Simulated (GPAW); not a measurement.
AlP (F-43m), treated twice.

Symmetry: F-43m, No. 216, cubic system. The conventional cell has a = 5.473 Å, b = 5.473 Å, c = 5.473 Å, α = 90.00°, β = 90.00°, γ = 90.00°. Nearest to Al lie 4 P at 2.37 Å. Nearest to P lie 4 Al at 2.37 Å. Farther neighbours are not listed.

```xyz
2
Lattice="0.0000 2.7365 2.7365 2.7365 0.0000 2.7365 2.7365 2.7365 0.0000" Properties=species:S:1:pos:R:3 pbc="T T T"
Al    0.0000    0.0000    0.0000
P     4.1047    4.1047    4.1047
```

The cell and positions are those that the Materials Project relaxed with its own functionals (PBE, PBE+U or r2SCAN), kept fixed.

The first (GPAW, G0W0 on PBE, PAW, 6×6×6 mesh, 215 bands, screening to 175 eV, Godby-Needs plasmon pole) moved the gap on the mesh from 1.59 eV to 2.34 eV.

Q: What gap does the second give (GPAW, G0W0 with rALDA vertex on PBE, PAW, 6×6×6 mesh, 100 bands, screening to 105 eV, Godby-Needs plasmon pole)?

2.34 eV, that is +0.002 eV from the first. 

These stock PAW sets were not made for GW.

In the G0W0 with rALDA vertex run levels were corrected at 2 k points alone, so a gap called «on the mesh» is the least over those, and an edge elsewhere would be missed.

Measured cost of this study's runs, whether or not they are used above (GPAW, PBE, AlP, 2 atoms, k-mesh 6×6×6, cutoff 450 eV), all on 8 MPI ranks of AMD EPYC 9R45 (Zen 5), shared host:

| run | bands | screening cutoff | frequencies | wall time |
| --- | --- | --- | --- | --- |
| states at fixed density | 225 | – | – | 3.5 s |
| GW | 215 | 175 eV | plasmon pole | 4.4 min |
| GW | 100 | 105 eV | plasmon pole | 32 s |

Each time is that of one step. Some steps read the files of earlier runs, which need not all be listed here.

[Paths, hosts, dates, memory and timing lines, banners, echoed tables and standing remarks are left out of the program output.]

[Logs are printed without paths, hosts, clocks, repeated set-up lines and the standing remarks that a program may print on its own settings, such as how far it seeks lower states.]

[Runs of the session that timed out or met a known fault of the program may be left out.]

[Hosts, paths, dates, database ids (printed as entryN), source tags and the programs' standing remarks are cut or masked in the printed files.]
